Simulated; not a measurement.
**EuZn2Sb2: easy axis and its convergence**

Spin–orbit coupling ties the moments of EuZn2Sb2 to the lattice. Along which direction, and how strongly?

Method: LDA with U = 6 eV on Eu f; plane-wave spin-polarised DFT, collinear, default PAW files, self-consistent single point.

Most raw output is cut from this account.

### 1. Set-up

Symmetry: P-3m1, No. 164, trigonal system. The conventional cell has a = 4.511 Å, b = 4.511 Å, c = 7.523 Å, α = 90.00°, β = 90.00°, γ = 120.00°. Nearest to Eu lie 6 Sb at 3.29 Å. Nearest to Zn lie 4 Sb at 2.70 to 2.79 Å. Nearest to Sb lie 4 Zn at 2.70 to 2.79 Å and 3 Eu at 3.29 Å. Farther neighbours are not listed.

### 2. The magnetic state

The anisotropy is taken about the ferromagnetic state from the start «ferro +», the lowest with moments of 2 typed orders that finished; other orders were not tried. Wavevectors q are in fractions of the reciprocal vectors of the smallest cell of the crystal, not of the conventional one.

The input, input.yaml:

```yaml
crystal:
  lattice:
    - [4.5108652591, 0.0, 0.0]
    - [-2.2554326296, 3.9065239075, 0.0]
    - [0.0, 0.0, 7.52254615]
  atoms:
    - { symbol: Eu, position: [0.0, 0.0, 0.0], spin: 7.0 }
    - { symbol: Zn, position: [0.66666667, 0.33333333, 0.36150299] }
    - { symbol: Zn, position: [0.33333333, 0.66666667, 0.63849701] }
    - { symbol: Sb, position: [0.66666667, 0.33333333, 0.73257433] }
    - { symbol: Sb, position: [0.33333333, 0.66666667, 0.26742567] }
magnetization:
  spin_polarized: true
kpoints:
  mp_grid: { grid: [10, 10, 6] }
hamiltonian:
  xc: lda
  hubbard: { sites: [{ species: Eu, l: f, u_eff: 6.0 }] }
scf:
  occupations: { method: fermi_dirac, width: 0.05 }
  lower_state_search: "off"
checkpoint:
  write: ground.run
  compress: false
  write_wavefunctions: false
  write_every: 100000
```

Started as:

```
> dft run input.yaml --threads 4 --pin off --max-ram 8192MiB --backend cpu --events-out ev --progress --plain --runs-dir out
```

It took 28 s on 4 threads of Arm Neoverse V2, shared host; peak memory 1.1 GiB; 1.7 min of CPU time.

Site moment by atom:

| atom | site moment (μB) |
| --- | --- |
| Eu1 | 6.93 |
| Zn2 | -0.01 |
| Zn3 | -0.01 |
| Sb4 | -0.02 |
| Sb5 | -0.02 |

### 3. Anisotropy on a 10×10×6 mesh

Without spin–orbit coupling the computed energy does not depend on the moments' direction. This run adds it in second variation and turns the moments along several directions.

input.yaml, the sections that differ from step 2:

```yaml
crystal:
  lattice:
    - [4.5108652591, 0.0, 0.0]
    - [-2.2554326296, 3.9065239075, 0.0]
    - [0.0, 0.0, 7.52254615]
  atoms:
    - { symbol: Eu, position: [0.0, 0.0, 0.0], spin: 6.9 }
    - { symbol: Zn, position: [0.66666667, 0.33333333, 0.36150299] }
    - { symbol: Zn, position: [0.33333333, 0.66666667, 0.63849701] }
    - { symbol: Sb, position: [0.66666667, 0.33333333, 0.73257433] }
    - { symbol: Sb, position: [0.33333333, 0.66666667, 0.26742567] }
output:
  eigenstates:
    nscf_kmesh: { grid: [10, 10, 6] }
    top_band: c108
    magnetocrystalline_anisotropy: {}
checkpoint:
  read: ground.run
# magnetization, kpoints, hamiltonian, scf: as in step 2
```

Elapsed: 81 s, on 4 threads; peak memory 1.8 GiB; 5.2 min of CPU time.

Read from the output:

- free energy: -27731.8602 eV
- magnetization: 6.997 μB
- symmetry operations: 12
- final state: ferromagnetic
- electrons in the Hubbard shells: 6.989 electrons
- kernel scale: 1.006
- Goldstone residual: 0.01103
- uniaxial constants K1, K2: -0.1865, -0.002007 meV
- K1, K2 by tetrahedra: -0.1823, -0.007502 meV

Force theorem, second variation; meV a cell from the first direction. Anisotropy, by row:

| x | y | z | energy (meV) | energy tetrahedra (meV) | beyond first order (meV) | spread (meV) | spread tetrahedra (meV) | on atom Eu1 (meV) | on atom Zn2 (meV) | on atom Zn3 (meV) | on atom Sb4 (meV) | on atom Sb5 (meV) |
| --- | --- | --- | --- | --- | --- | --- | --- | --- | --- | --- | --- | --- |
| 0 | 0 | 1 | 0 | 0 | 0.2614 | 0 | 0 | 0 | 0 | 0 | 0 | 0 |
| 1 | 0 | 0 | -0.1885 | -0.1918 | 0.1895 | 0.4005 | 0.5051 | -0.1373 | -0.004976 | -0.004976 | 0.006148 | 0.006148 |
| 0.866 | 0.5 | 0 | -0.1886 | -0.1879 | 0.1895 | 0.3915 | 0.5115 | -0.1374 | -0.004976 | -0.004976 | 0.006147 | 0.006147 |
| 0.7071 | 0 | 0.7071 | -0.09377 | -0.09329 | 0.153 | 0.2175 | 0.2526 | -0.06621 | -0.002422 | -0.002422 | 0.003416 | 0.003416 |
| 0.6124 | 0.3535 | 0.7071 | -0.09596 | -0.09638 | 0.1492 | 0.2042 | 0.2489 | -0.06816 | -0.002445 | -0.002445 | 0.003056 | 0.003056 |

Energies count from the first direction. The columns «spread» are the scatter between sub-meshes. A cell here is the cell of the run, with 5 atoms. «Beyond first order» is the run's estimate of what its approximation leaves out. The last columns give the parts found on single atoms, which need not add up to the whole.

The directions spread over 0.189 meV a cell, the easiest of those tried, (0.87, 0.50, 0.00), lying 90° from the conventional c axis. The largest of the run's measures of uncertainty (scatter between sub-meshes where computed, gap between the sums, terms beyond first order) is 0.511 meV.

### 4. Anisotropy on a 6×6×4 mesh

Differences of this size are sensitive to the sampling, so the pass is repeated on another mesh.

input.yaml, as its differences from that of step 3:

```diff
@@ -23,3 +23,3 @@
   eigenstates:
-    nscf_kmesh: { grid: [10, 10, 6] }
+    nscf_kmesh: { grid: [6, 6, 4] }
     top_band: c108
```

The job ended after 41 s (4 threads; peak memory 1.1 GiB).

This step gave:

```
free energy                     : -27731.8602 eV
magnetization                   : 6.997 μB
symmetry operations             : 12
final state                     : ferromagnetic
electrons in the Hubbard shells : 6.989 electrons
kernel scale                    : 1.006
Goldstone residual              : 0.01105
uniaxial constants K1, K2       : -0.4965, -0.003416 meV
K1, K2 by tetrahedra            : -0.3687, 0.03714 meV
```

Force theorem, second variation; meV a cell from the first direction. Anisotropy, by row:

| x | y | z | energy (meV) | energy tetrahedra (meV) | beyond first order (meV) | on atom Eu1 (meV) | on atom Zn2 (meV) | on atom Zn3 (meV) | on atom Sb4 (meV) | on atom Sb5 (meV) |
| --- | --- | --- | --- | --- | --- | --- | --- | --- | --- | --- |
| 0 | 0 | 1 | 0 | 0 | 0.2721 | 0 | 0 | 0 | 0 | 0 |
| 1 | 0 | 0 | -0.4999 | -0.3316 | 0.1952 | -0.2693 | -0.003853 | -0.003853 | 0.01537 | 0.01537 |
| 0.866 | 0.5 | 0 | -0.5 | -0.3316 | 0.1952 | -0.2694 | -0.003853 | -0.003853 | 0.01534 | 0.01534 |
| 0.7071 | 0 | 0.7071 | -0.2491 | -0.1751 | 0.1553 | -0.1319 | -0.001815 | -0.001815 | 0.009962 | 0.009962 |
| 0.6124 | 0.3535 | 0.7071 | -0.2512 | -0.1779 | 0.1539 | -0.1338 | -0.001832 | -0.001832 | 0.009271 | 0.009271 |

The directions spread over 0.500 meV a cell, the easiest of those tried, (0.87, 0.50, 0.00), lying 90° from the conventional c axis. The largest of the run's measures of uncertainty (scatter between sub-meshes where computed, gap between the sums, terms beyond first order) is 0.272 meV.

### 5. The meshes together

| mesh | range of energies (meV a cell) | easiest, from c (°) | time |
| --- | --- | --- | --- |
| 6×6×4 | 0.500 | 90 | 41 s |
| 10×10×6 | 0.189 | 90 | 81 s |

### 6. What came out

```json
{"spread of the directions' energies": "0.189 meV a cell", "largest measure of uncertainty": "0.511 meV"}
```

In words: The easy direction is not determined: the directions spread over 0.189 meV a cell, while its error estimate, its scatter between sub-meshes or the gap between its two sums reaches 0.511 meV. Between the last two meshes the direction of the smeared sum stays and the size goes from 0.500 to 0.189 meV, so the size is not converged.

To bear in mind: The dipole–dipole energy is not included. The cell is a computed entry of a database, at its computed volume; whether it is the phase that this substance takes at low temperature was not checked, so the results belong to this structure alone. The program's own search for lower states was off in the run that this rests on. The 4f shell is half filled, so it carries no orbital moment to first order.

[Logs and program files are shortened in this print: banners, set-up blocks, solver, clock and traceback lines can be left out without a mark of their own.]

[Logs are printed without paths, hosts, clocks, repeated set-up lines and the standing remarks that a program may print on its own settings, such as how far it seeks lower states.]

[Hosts, paths, dates, database ids (printed as entryN), source tags and the programs' standing remarks are cut or masked in the printed files.]

[Where a cell is said to come from a database of computed structures, the database is the Materials Project.]
